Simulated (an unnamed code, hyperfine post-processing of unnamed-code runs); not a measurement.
## Fermi-contact shifts in SrCrF4

Aim: the shifts that the unpaired electrons of Cr give to the NMR lines of 19F and 87Sr in SrCrF4 at 298 K.

Main program and level: unnamed code; DFT, PBEsol+U, plane-wave PAW, default files (PAW set soft_2), collinear spin, scalar-relativistic.

**1. Starting point**

It takes space group Ibam (No. 72, orthorhombic). Conventional cell: a = 5.711 Å, b = 5.724 Å, c = 11.207 Å, α = 90.00°, β = 90.00°, γ = 90.00°. Nearest to Sr lie 8 F at 2.42 to 2.63 Å. Nearest to Cr lie 4 F at 2.04 Å. Nearest to F lie 1 Cr at 2.04 Å and 2 Sr at 2.42 to 2.63 Å. Farther neighbours and most contacts between anions are not listed.

The cell is a computed entry of the Materials Project; it need not be the form that is stable at ambient conditions. The atoms were relaxed beforehand at this level of theory at fixed cell, with all moments parallel.

**2. Saturated spin state**

The hyperfine field is read from the state with all Cr moments parallel, which stands for the saturated paramagnet. A Hubbard U holds the open shell closer to the ion than the plain functional does, which changes how much spin reaches the ligands.

input.yaml

```yaml
crystal:
  lattice:
    - [-2.855362, 2.8621915, 5.603296]
    - [2.855362, -2.8621915, 5.603296]
    - [2.855362, 2.8621915, -5.603296]
  atoms:
    - { symbol: Sr, position: [0.0, 0.5, 0.5] }
    - { symbol: Sr, position: [0.5, 0.0, 0.5] }
    - { symbol: Cr, position: [0.25, 0.25, 0.0], spin: 4.0 }
    - { symbol: Cr, position: [0.75, 0.75, 0.0], spin: 4.0 }
    - { symbol: F, position: [0.8287498073, 0.4578091846, 0.0329742886] }
    - { symbol: F, position: [0.6712501927, 0.7042244813, 0.6290593773] }
    - { symbol: F, position: [0.575165104, 0.2042244813, 0.0329742886] }
    - { symbol: F, position: [0.424834896, 0.7957755187, 0.9670257114] }
    - { symbol: F, position: [0.3287498073, 0.2957755187, 0.3709406227] }
    - { symbol: F, position: [0.924834896, 0.9578091846, 0.6290593773] }
    - { symbol: F, position: [0.075165104, 0.0421908154, 0.3709406227] }
    - { symbol: F, position: [0.1712501927, 0.5421908154, 0.9670257114] }
magnetization:
  spin_polarized: true
kpoints:
  mp_grid: { grid: [5, 5, 5] }
scf:
  lower_state_search: "off"
  occupations: { method: fermi_dirac, width: 0.02 }
hamiltonian:
  xc: pbesol
  hubbard: [{ species: Cr, l: d, u_eff: 4.5 }]
output:
  efg:
    contact_densities: true
    quadrupole_moments_barn: { Sr: 0.305, Cr: -0.15 }
  forces: false
  write_density: true
  write_potential: true
  elf: true
  volumetric_format: npy
```

The run is started by

```console
> dft run input.yaml --threads 4 --pin off --max-ram 8192MiB --backend cpu --events-out ev --progress --plain --runs-dir out
```

Numbers of over 12 decimals in the logs are rounded to 6 here.

The program printed:

```text
[a pick of lines, long numbers rounded; other set-up, energy and force rows are left out]
Functional definition: PBEsol
Crystal: 12 atoms, lattice volume = 183.174 Å³
Basis set: ecut = 420 eV, 3603 PW (Γ)
Symmetry: 8 space group operations
Magnetic group: BNS 72.539 (UNI 637), of the structure as read, at distance tolerance 5.7e-5 Å
k-points: 27 of 125
Functional: x = pbesol(κ = 0.804, μ = 0.123457), c = pbesol(β = 0.046)
SCF iter   1: F=—  HF=-20107.827265 eV  |F-HF|=—  |Δ(HF+E_count)|=         —  Δρ=1.36e-1 (↑1.36e-1 ↓7.25e-2)  dr2=6.49e1  dr2_m=3.40e0  M=8.001 μB ∫|m|=9.706 μB  β_m=0.30  ethr=3.10e-3  ⟨swp⟩=8.4  Hψ=18021  notcnv=0  defer=25
preconditioner: auto → Kerker (q_TF=auto, 2.483 Å⁻¹)  [metal: Δε(μ)=0.016 eV  Ē_g=12.899 eV  σ=0.020 eV  W_gap=0.20  n_scr=44 (ndim 8)  ℏωp=25.1 eV  f_vac=0.020  D(μ)=7.02/eV (n_scr^D=60)]
SCF iter   2: F=—  HF=-20096.232143 eV  |F-HF|=—  |Δ(HF+E_count)|=    1.16e1  Δρ=4.06e-2 (↑4.06e-2 ↓2.16e-2)  dr2=7.18e0  dr2_m=5.44e-1  M=8.000 μB ∫|m|=8.806 μB  β_m=0.30  ethr=3.10e-3  ⟨swp⟩=3.5  Hψ=8270  notcnv=0  defer=294
preconditioner: auto → Resta (q_TF=auto, 2.483 Å⁻¹)  ε∞=4.1  [insulator: Δε(μ)=0.054 eV  Ē_g=14.389 eV  σ=0.020 eV  W_gap=0.58  n_scr=44 (ndim 8)  ℏωp=25.1 eV  f_vac=0.025  D(μ)=0.76/eV (n_scr^D=0)  ε∞_Penn≈4.1]
SCF iter   3: F=—  HF=-20095.735142 eV  |F-HF|=—  |Δ(HF+E_count)|=   4.97e-1  Δρ=2.54e-2 (↑2.54e-2 ↓1.42e-2)  dr2=3.00e0  dr2_m=2.19e-1  M=8.000 μB ∫|m|=8.484 μB  β_m=0.58  ethr=3.10e-3  ⟨swp⟩=3.6  Hψ=6039  notcnv=0  defer=304
SCF iter   4: F=—  HF=-20096.409850 eV  |F-HF|=—  |Δ(HF+E_count)|=   6.75e-1  Δρ=9.78e-3 (↑9.78e-3 ↓8.26e-3)  dr2=6.31e-1  dr2_m=2.75e-2  M=8.000 μB ∫|m|=8.223 μB  β_m=0.64  ethr=2.88e-3  ⟨swp⟩=3.7  Hψ=7362  notcnv=0  defer=294
SCF iter   5: F=—  HF=-20096.411570 eV  |F-HF|=—  |Δ(HF+E_count)|=   1.72e-3  Δρ=3.08e-3 (↑3.08e-3 ↓2.60e-3)  dr2=5.42e-2  dr2_m=2.12e-3  M=8.000 μB ∫|m|=8.110 μB  β_m=0.76  ethr=6.06e-4  ⟨swp⟩=3.5  Hψ=7153  notcnv=0  defer=361
SCF iter   6: F=—  HF=-20096.423004 eV  |F-HF|=—  |Δ(HF+E_count)|=   1.14e-2  Δρ=1.02e-3 (↑9.58e-4 ↓1.02e-3)  dr2=9.41e-3  dr2_m=1.92e-4  M=8.000 μB ∫|m|=8.110 μB  β_m=0.87  ethr=5.21e-5  ⟨swp⟩=3.9  Hψ=6078  notcnv=0  defer=361
SCF iter   7: F=—  HF=-20096.429730 eV  |F-HF|=—  |Δ(HF+E_count)|=   6.73e-3  Δρ=4.46e-4 (↑4.46e-4 ↓2.93e-4)  dr2=9.16e-4  dr2_m=2.82e-5  M=8.000 μB ∫|m|=8.104 μB  β_m=0.87  ethr=9.05e-6  ⟨swp⟩=3.4  Hψ=6254  notcnv=0  defer=357
SCF iter   8: F=—  HF=-20096.430567 eV  |F-HF|=—  |Δ(HF+E_count)|=   8.38e-4  Δρ=2.26e-4 (↑2.26e-4 ↓1.58e-4)  dr2=1.70e-4  dr2_m=6.24e-6  M=8.000 μB ∫|m|=8.104 μB  β_m=0.84  ethr=8.80e-7  ⟨swp⟩=2.3  Hψ=6672  notcnv=0  defer=357
SCF iter   9: F=—  HF=-20096.430835 eV  |F-HF|=—  |Δ(HF+E_count)|=   2.68e-4  Δρ=5.37e-5 (↑5.37e-5 ↓3.20e-5)  dr2=1.25e-5  dr2_m=1.17e-6  M=8.000 μB ∫|m|=8.104 μB  β_m=0.92  ethr=1.63e-7  ⟨swp⟩=2.0  Hψ=5950  notcnv=0  defer=357
SCF iter  10: F=—  HF=-20096.430839 eV  |F-HF|=—  |Δ(HF+E_count)|=   4.05e-6  Δρ=9.62e-6 (↑7.23e-6 ↓9.62e-6)  dr2=5.58e-7  dr2_m=1.96e-8  M=8.000 μB ∫|m|=8.105 μB  β_m=0.96  ethr=1.20e-8  ⟨swp⟩=2.0  Hψ=5650  notcnv=0  defer=357
iter 11 met the thresholds in force, and the SCF goes on: an eigenvalue changes by 0.52 meV, over its tolerance of 0.50 meV (output.eigenvalues, Limitations)
SCF iter  11: F=-20096.430841 eV  HF=-20096.430841 eV  |F-HF|=6.74e-8  |Δ(HF+E_count)|=   1.57e-6  Δρ=2.54e-6 (↑2.54e-6 ↓2.22e-6)  dr2=4.06e-8  dr2_m=4.16e-10  M=8.000 μB ∫|m|=8.105 μB  β_m=0.98  ethr=9.62e-11  ⟨swp⟩=13.2  Hψ=16753  notcnv=0
SCF iter  12: F=-20096.430841 eV  HF=-20096.430841 eV  |F-HF|=3.91e-9  |Δ(HF+E_count)|=   7.91e-8  Δρ=8.74e-7 (↑8.74e-7 ↓6.69e-7)  dr2=4.62e-9  dr2_m=5.42e-11  M=8.000 μB ∫|m|=8.105 μB  ethr=3.90e-11  ⟨swp⟩=1.7  Hψ=10095  notcnv=0
SCF 1 converged in 12 iterations: F = -20096.430841 eV  dr2 = 4.62e-9
SCF converged after 12 iterations
an eigenvalue changed by more than its tolerance at an iteration that met the thresholds in force, so the SCF went on 1 time: the last check found none over its tolerance
Magnetization: 8.0000 μB (56.0000 up, 48.0000 down)
Absolute magnetization: 8.1126 μB (∫|ρ↑−ρ↓|, with the PAW one-centre terms)
Per-site moments (μB) at R_I (Å): [(0.0020602, 0.998646), (0.0020602, 0.998646), (3.158448, 0.842775), (3.158448, 0.842775), (0.00988398, 0.842775), (0.00988398, 0.842775), (0.00988398, 0.842775), (0.00988398, 0.842775), (0.00988398, 0.842775), (0.00988398, 0.842775), (0.00988398, 0.842775), (0.00988398, 0.842775)]
Free energy (F): -20096.430841 eV
Fermi energy:    6.608637 eV
--- PAW observables at the nuclei: V_zz in 10²¹ V/m², potentials from the cell's mean, atoms counted from 1 ---
  atom   1  Sr V_zz =    +5.870355   η = 0.9682   by run symmetry: allowed   C_q = +43.2931 MHz
            electrostatic potential = -5507.525509 V   contact ρ = 400378.126978 e/Å³   contact ρ_s (e/Å³): all electrons +0.059468, valence +0.059173
  atom   2  Sr V_zz =    +5.870355   η = 0.9682   by run symmetry: allowed   C_q = +43.2931 MHz
            electrostatic potential = -5507.525509 V   contact ρ = 400378.126978 e/Å³   contact ρ_s (e/Å³): all electrons +0.059468, valence +0.059173
  atom   3  Cr V_zz =   -11.019574   η = 0.3770   by run symmetry: allowed   C_q = +39.9678 MHz
            electrostatic potential = -2854.805912 V   contact ρ = 76123.813430 e/Å³   contact ρ_s (e/Å³): all electrons -3.556217, valence +3.589123
  atom   4  Cr V_zz =   -11.019574   η = 0.3770   by run symmetry: allowed   C_q = +39.9678 MHz
            electrostatic potential = -2854.805912 V   contact ρ = 76123.813430 e/Å³   contact ρ_s (e/Å³): all electrons -3.556217, valence +3.589123
  atom   5  F  V_zz =    +5.069322   η = 0.2949   by run symmetry: allowed
            electrostatic potential = -737.029651 V   contact ρ = 3109.121764 e/Å³   contact ρ_s (e/Å³): all electrons +0.195583, valence +0.221385
  atom   6  F  V_zz =    +5.069322   η = 0.2949   by run symmetry: allowed
            electrostatic potential = -737.029651 V   contact ρ = 3109.121764 e/Å³   contact ρ_s (e/Å³): all electrons +0.195583, valence +0.221385
  atom   7  F  V_zz =    +5.069322   η = 0.2949   by run symmetry: allowed
            electrostatic potential = -737.029651 V   contact ρ = 3109.121764 e/Å³   contact ρ_s (e/Å³): all electrons +0.195583, valence +0.221385
  atom   8  F  V_zz =    +5.069322   η = 0.2949   by run symmetry: allowed
            electrostatic potential = -737.029651 V   contact ρ = 3109.121764 e/Å³   contact ρ_s (e/Å³): all electrons +0.195583, valence +0.221385
  atom   9  F  V_zz =    +5.069322   η = 0.2949   by run symmetry: allowed
            electrostatic potential = -737.029651 V   contact ρ = 3109.121764 e/Å³   contact ρ_s (e/Å³): all electrons +0.195583, valence +0.221385
  atom  10  F  V_zz =    +5.069322   η = 0.2949   by run symmetry: allowed
            electrostatic potential = -737.029651 V   contact ρ = 3109.121764 e/Å³   contact ρ_s (e/Å³): all electrons +0.195583, valence +0.221385
  atom  11  F  V_zz =    +5.069322   η = 0.2949   by run symmetry: allowed
            electrostatic potential = -737.029651 V   contact ρ = 3109.121764 e/Å³   contact ρ_s (e/Å³): all electrons +0.195583, valence +0.221385
  atom  12  F  V_zz =    +5.069322   η = 0.2949   by run symmetry: allowed
            electrostatic potential = -737.029651 V   contact ρ = 3109.121764 e/Å³   contact ρ_s (e/Å³): all electrons +0.195583, valence +0.221385
--- Band table (eV; the first three rows and the last of 54) ---
  k-point 0 ↑: bands = ["-66.0615", "-66.0614", "-37.7714", "-37.7687", "-37.7224", "-37.7215", "-37.1598", "-37.1569", "-27.4246", "-27.3816", "-16.9873", "-16.8857", "-16.8636", "-16.8038", "-16.7257", "-16.7145", "-16.6482", "-16.5675", "-9.5593", "-9.5316", "-9.4863", "-9.3296", "-9.3107", "-9.2488", "-0.1595", "-0.0862", "0.0723", "0.1461", "0.3608", "0.6604", "0.6805", "0.8038", "0.9591", "1.0694", "1.0760", "1 [...]
  k-point 1 ↑: bands = ["-66.0614", "-66.0614", "-37.7710", "-37.7692", "-37.7223", "-37.7217", "-37.1594", "-37.1575", "-27.4170", "-27.3891", "-16.9891", "-16.8513", "-16.8418", "-16.8002", "-16.7493", "-16.7168", "-16.6955", "-16.5645", "-9.5048", "-9.5039", "-9.4658", "-9.3577", "-9.3319", "-9.2989", "-0.0050", "0.0044", "0.2320", "0.2758", "0.4334", "0.5957", "0.6787", "0.7191", "0.8306", "0.9083", "0.9765", "1. [...]
  k-point 2 ↑: bands = ["-66.0621", "-66.0620", "-37.7702", "-37.7700", "-37.7220", "-37.7219", "-37.1585", "-37.1583", "-27.4045", "-27.4012", "-17.0072", "-16.8790", "-16.7961", "-16.7645", "-16.7505", "-16.7219", "-16.6852", "-16.6187", "-9.4743", "-9.4633", "-9.4135", "-9.3787", "-9.3710", "-9.3550", "0.1610", "0.2659", "0.2788", "0.4753", "0.5483", "0.5638", "0.6973", "0.7289", "0.8613", "0.9667", "1.0678", "1.1 [...]
  k-point 26 ↓: bands = ["-62.2542", "-62.2537", "-34.2880", "-34.2849", "-34.2295", "-34.2282", "-32.8651", "-32.8615", "-27.4157", "-27.3806", "-16.9792", "-16.8460", "-16.8289", "-16.7730", "-16.6380", "-16.5682", "-16.5643", "-16.5152", "-9.5123", "-9.5090", "-9.4684", "-9.3429", "-9.3241", "-9.2789", "0.0475", "0.8008", "0.8041", "0.8493", "0.9524", "1.0171", "1.0593", "1.0919", "1.1041", "1.2302", "1.3827", "1. [...]
Occupation matrices written to <dir>
```

Run time: 16 s. Hardware: 4 threads of Arm Neoverse V2, shared host; peak memory 1.1 GiB.

The cell holds 8.00 μB on 2 Cr, so S = 2.00. The contact field is B = (2μ₀/3) μB ρ_s, 7.769 T for 1 e/Å³, and A_iso = γB/(2πS) sums over all ions. The valence part leaves out the polarisation of the shells that the files keep in the core (H has none; for Li and Na most or all inner electrons count as valence):

```
site  atom  atoms in cell                                  links to Cr  field (T)  valence part (T)  A_iso (MHz)
   F     5              8                     bonded to 1 Cr at 2.04 Å       1.52              1.72         30.5
  Sr     1              2  8 Cr through links of 117° (4) and 127° (4)      0.462             0.460       -0.428
```

Spin density in the ac plane of the conventional cell at fractional y = 0.000, with atoms of Sr and Cr within 0.2 Å of it.

Values in e/Å³, 24 rows by 16 columns, each cell a mean:
```
0.0 0.0 0.0 0.0 0.0 0.0 0.0 0.0 0.0 0.0 0.0 0.0 0.0 0.0 0.0 0.0
0.0 0.0 0.0 0.0 0.0 0.0 0.0 0.0 0.0 0.0 0.0 0.0 0.0 0.0 0.0 0.0
0.0 0.0 0.0 0.0 0.0 0.0 0.0 0.0 0.0 0.0 0.0 0.0 0.0 0.0 0.0 0.0
0.1 0.1 0.0 0.0 0.0 0.0 0.0 0.0 0.0 0.0 0.0 0.0 0.0 0.0 0.1 0.1
1.2 0.7 0.2 0.1 0.0 0.0 0.0 0.0 0.0 0.0 0.0 0.0 0.0 0.1 0.4 1.0
4.4 2.1 0.5 0.1 0.0 0.0 0.0 0.0 0.0 0.0 0.0 0.0 0.1 0.2 1.2 3.5
3.2 1.6 0.4 0.1 0.0 0.0 0.0 0.0 0.0 0.0 0.0 0.0 0.0 0.2 0.9 2.6
0.6 0.4 0.1 0.0 0.0 0.0 0.0 0.0 0.0 0.0 0.0 0.0 0.0 0.1 0.2 0.5
0.1 0.0 0.0 0.0 0.0 0.0 0.0 0.0 0.0 0.0 0.0 0.0 0.0 0.0 0.0 0.1
0.0 0.0 0.0 0.0 0.0 0.0 0.0 0.0 0.0 0.0 0.0 0.0 0.0 0.0 0.0 0.0
0.0 0.0 0.0 0.0 0.0 0.0 0.0 0.0 0.0 0.0 0.0 0.0 0.0 0.0 0.0 0.0
0.0 0.0 0.0 0.0 0.0 0.0 0.0 0.0 0.0 0.0 0.0 0.0 0.0 0.0 0.0 0.0
0.0 0.0 0.0 0.0 0.0 0.0 0.0 0.0 0.0 0.0 0.0 0.0 0.0 0.0 0.0 0.0
0.0 0.0 0.0 0.0 0.0 0.0 0.0 0.0 0.0 0.0 0.0 0.0 0.0 0.0 0.0 0.0
0.0 0.0 0.0 0.0 0.0 0.0 0.0 0.0 0.0 0.0 0.0 0.0 0.0 0.0 0.0 0.0
0.1 0.1 0.0 0.0 0.0 0.0 0.0 0.0 0.0 0.0 0.0 0.0 0.0 0.0 0.1 0.1
1.2 0.7 0.2 0.1 0.0 0.0 0.0 0.0 0.0 0.0 0.0 0.0 0.0 0.1 0.4 1.0
4.4 2.1 0.5 0.1 0.0 0.0 0.0 0.0 0.0 0.0 0.0 0.0 0.1 0.2 1.2 3.5
3.2 1.6 0.4 0.1 0.0 0.0 0.0 0.0 0.0 0.0 0.0 0.0 0.0 0.2 0.9 2.6
0.6 0.3 0.1 0.0 0.0 0.0 0.0 0.0 0.0 0.0 0.0 0.0 0.0 0.1 0.2 0.5
0.1 0.0 0.0 0.0 0.0 0.0 0.0 0.0 0.0 0.0 0.0 0.0 0.0 0.0 0.0 0.1
0.0 0.0 0.0 0.0 0.0 0.0 0.0 0.0 0.0 0.0 0.0 0.0 0.0 0.0 0.0 0.0
0.0 0.0 0.0 0.0 0.0 0.0 0.0 0.0 0.0 0.0 0.0 0.0 0.0 0.0 0.0 0.0
0.0 0.0 0.0 0.0 0.0 0.0 0.0 0.0 0.0 0.0 0.0 0.0 0.0 0.0 0.0 0.0
```
Columns run along a (5.7 Å), rows up along c (11.2 Å), edges of the conventional cell, whose origin can differ from the input's. Atoms in or near the plane, at fractional coordinates: Sr at (0.50, 0.50), Sr at (0.50, 0.00), Cr at (0.00, 0.75), Cr at (0.00, 0.25).

**3. Reversing single moments**

Above the ordering point the moments are not free: their couplings set the Weiss constant, which scales every shift. Reversing one ion measures these couplings, and shows at once how much of each shift that ion sends.

input.yaml: that of step 2 with these lines changed.

```diff
@@ -8,4 +8,4 @@
     - { symbol: Sr, position: [0.5, 0.0, 0.5] }
-    - { symbol: Cr, position: [0.25, 0.25, 0.0], spin: 4.0 }
-    - { symbol: Cr, position: [0.75, 0.75, 0.0], spin: 4.0 }
+    - { symbol: Cr, position: [0.25, 0.25, 0.0], spin: -3.2 }
+    - { symbol: Cr, position: [0.75, 0.75, 0.0], spin: 3.2 }
     - { symbol: F, position: [0.8287498073, 0.4578091846, 0.0329742886] }
@@ -33,5 +33 @@
   forces: false
-  write_density: true
-  write_potential: true
-  elf: true
-  volumetric_format: npy
```

The program printed:

```text
[a pick of lines, long numbers rounded; other set-up, energy and force rows are left out]
[...]
atom   1  Sr V_zz =    +5.873975   η = 0.9672   by run symmetry: allowed   C_q = +43.3198 MHz
[...]
atom   2  Sr V_zz =    +5.873975   η = 0.9672   by run symmetry: allowed   C_q = +43.3198 MHz
[...]
atom   3  Cr V_zz =   -11.033704   η = 0.3776   by run symmetry: allowed   C_q = +40.0191 MHz
[...]
atom   4  Cr V_zz =   -11.033717   η = 0.3776   by run symmetry: allowed   C_q = +40.0191 MHz
[...]
atom   5  F  V_zz =    +5.057953   η = 0.2952   by run symmetry: allowed
[...]
atom   6  F  V_zz =    +5.057953   η = 0.2952   by run symmetry: allowed
[...]
atom   7  F  V_zz =    +5.057966   η = 0.2952   by run symmetry: allowed
[...]
atom   8  F  V_zz =    +5.057953   η = 0.2952   by run symmetry: allowed
[...]
atom   9  F  V_zz =    +5.057966   η = 0.2952   by run symmetry: allowed
[...]
atom  10  F  V_zz =    +5.057966   η = 0.2952   by run symmetry: allowed
[...]
atom  11  F  V_zz =    +5.057953   η = 0.2952   by run symmetry: allowed
[...]
atom  12  F  V_zz =    +5.057966   η = 0.2952   by run symmetry: allowed
[...]
Occupation matrices written to <dir>
```

It took 27 s on 4 threads; peak memory 0.98 GiB; 1.7 min of CPU time.

The parallel state has -20096.4308 eV at zero smearing. Each flip reverses one ion with all its periodic images. It gives an energy and, by half the change of the contact field, the share of that set of ions in each shift at 298 K (ppm; atoms of one site can get unlike shares):

```
atom reversed  energy (eV)  change (meV)            F    Sr
          Cr3  -20096.4277           3.1  2560 / 4290  1040
```

In mean-field theory Θ = ΔE (S + 1) / (6 S k_B): Θ = 9 K. Couplings between an ion and its own images are missing, but in this cell they lie beyond the nearest magnetic neighbours. Θ = 0 is used for the shifts.

**4. Other levels of theory**

Spin transfer to the ligands hangs on how far the functional delocalises the open shell, so other levels show how much the fields depend on it.

Contact fields (T) with all moments parallel; times on 4 threads of Arm Neoverse V2, shared host. Each level takes the cutoff that its files ask for.

```
              level  moment (μB)  time     F     Sr
PBEsol +U Cr 4.5 eV         8.00  16 s  1.52  0.462
PBEsol (gap closed)         8.00  12 s  2.49  0.526
             r2SCAN         8.00  29 s  2.72  0.474
```

**5. From fields to shifts**

The shift is δ = B · g μB (S + 1) / (3 k_B (T − Θ)) with g = 2; at 298 K and Θ = 0 K one tesla gives 4508 ppm. The anisotropy is a sum over point dipoles on the Cr ions, scaled alike; on atoms bound to Cr, spin in their own p shell adds an anisotropy that this leaves out.

```
site  nucleus  δ_iso (ppm)  with the calculated Θ  reduced anisotropy (ppm)  asymmetry
   F      19F         6850                   7070                      3340       0.39
  Sr     87Sr         2080                   2150                       748       0.01
```

The reduced anisotropy is δ_zz − δ_iso, with zz the principal value farthest from δ_iso. The Weiss constant adds its own doubt: exchange couplings from semilocal functionals with a U can miss even their sign, and a Θ lower by 100 K would lower every shift by 25 %.

19F MAS at 2.35 T (94.2 MHz), 62.5 kHz, 298 K; contact and dipolar shift alone, no orbital or quadrupolar part; lines under 1.5 % of the strongest are left out. NMR lines, with heights relative to the strongest:

```
position (ppm)     label  intensity
        3532.4      F -5        2.1
        4196.0      F -4         10
        4859.6      F -3         35
        5523.2      F -2         98
        6186.8      F -1        100
        6850.4  F centre         65
        7514.0      F +1         27
        8177.6      F +2         53
        8841.2      F +3         45
        9504.8      F +4         27
       10168.4      F +5         11
       10832.0      F +6        3.2
```

**6. Results**

| Property | Result |
| --- | --- |
| spin of Cr | 2.00 |
| Weiss constant, mean field (rough, not used) | 9 K |
| 19F contact shift at 298 K, Θ = 0 K | 6850 ppm |
| 87Sr contact shift at 298 K, Θ = 0 K | 2080 ppm |

In words: At 298 K the Cr moments shift 19F on F by 6850 ppm and 87Sr on Sr by 2080 ppm, scaled with a pure Curie law. No measured Weiss constant is at hand, and the one from single flips is too rough to scale with, so the shifts are given for a pure Curie law; each 30 K of Θ would move them by about 10 %. The calculated Θ of 9 K would multiply them by 1.03. Over the levels shown that keep the moment and carry no mark, the field at F runs from 1.52 T (PBEsol +U Cr 4.5 eV) to 2.72 T (r2SCAN). 2 further runs of this session (trial settings, or flips that did not finish) are not shown. All this holds only well above the ordering temperature and the strongest exchange, neither of which is computed. The orbital (chemical) shift and the pseudocontact shift from g anisotropy are not included. For anions bound to the magnetic ion the point-dipole anisotropy lacks the spin in their own p orbitals, and their lines are broad and relax fast. The dipole sum is for a spherical crystallite; bulk susceptibility, which broadens real lines, and quadrupolar couplings are left out.

[Logs are printed without paths, hosts, clocks, repeated set-up lines and the standing remarks that a program may print on its own settings, such as how far it seeks lower states.]

[Hosts, paths, dates, database ids (printed as entryN), source tags and the programs' standing remarks are cut or masked in the printed files.]
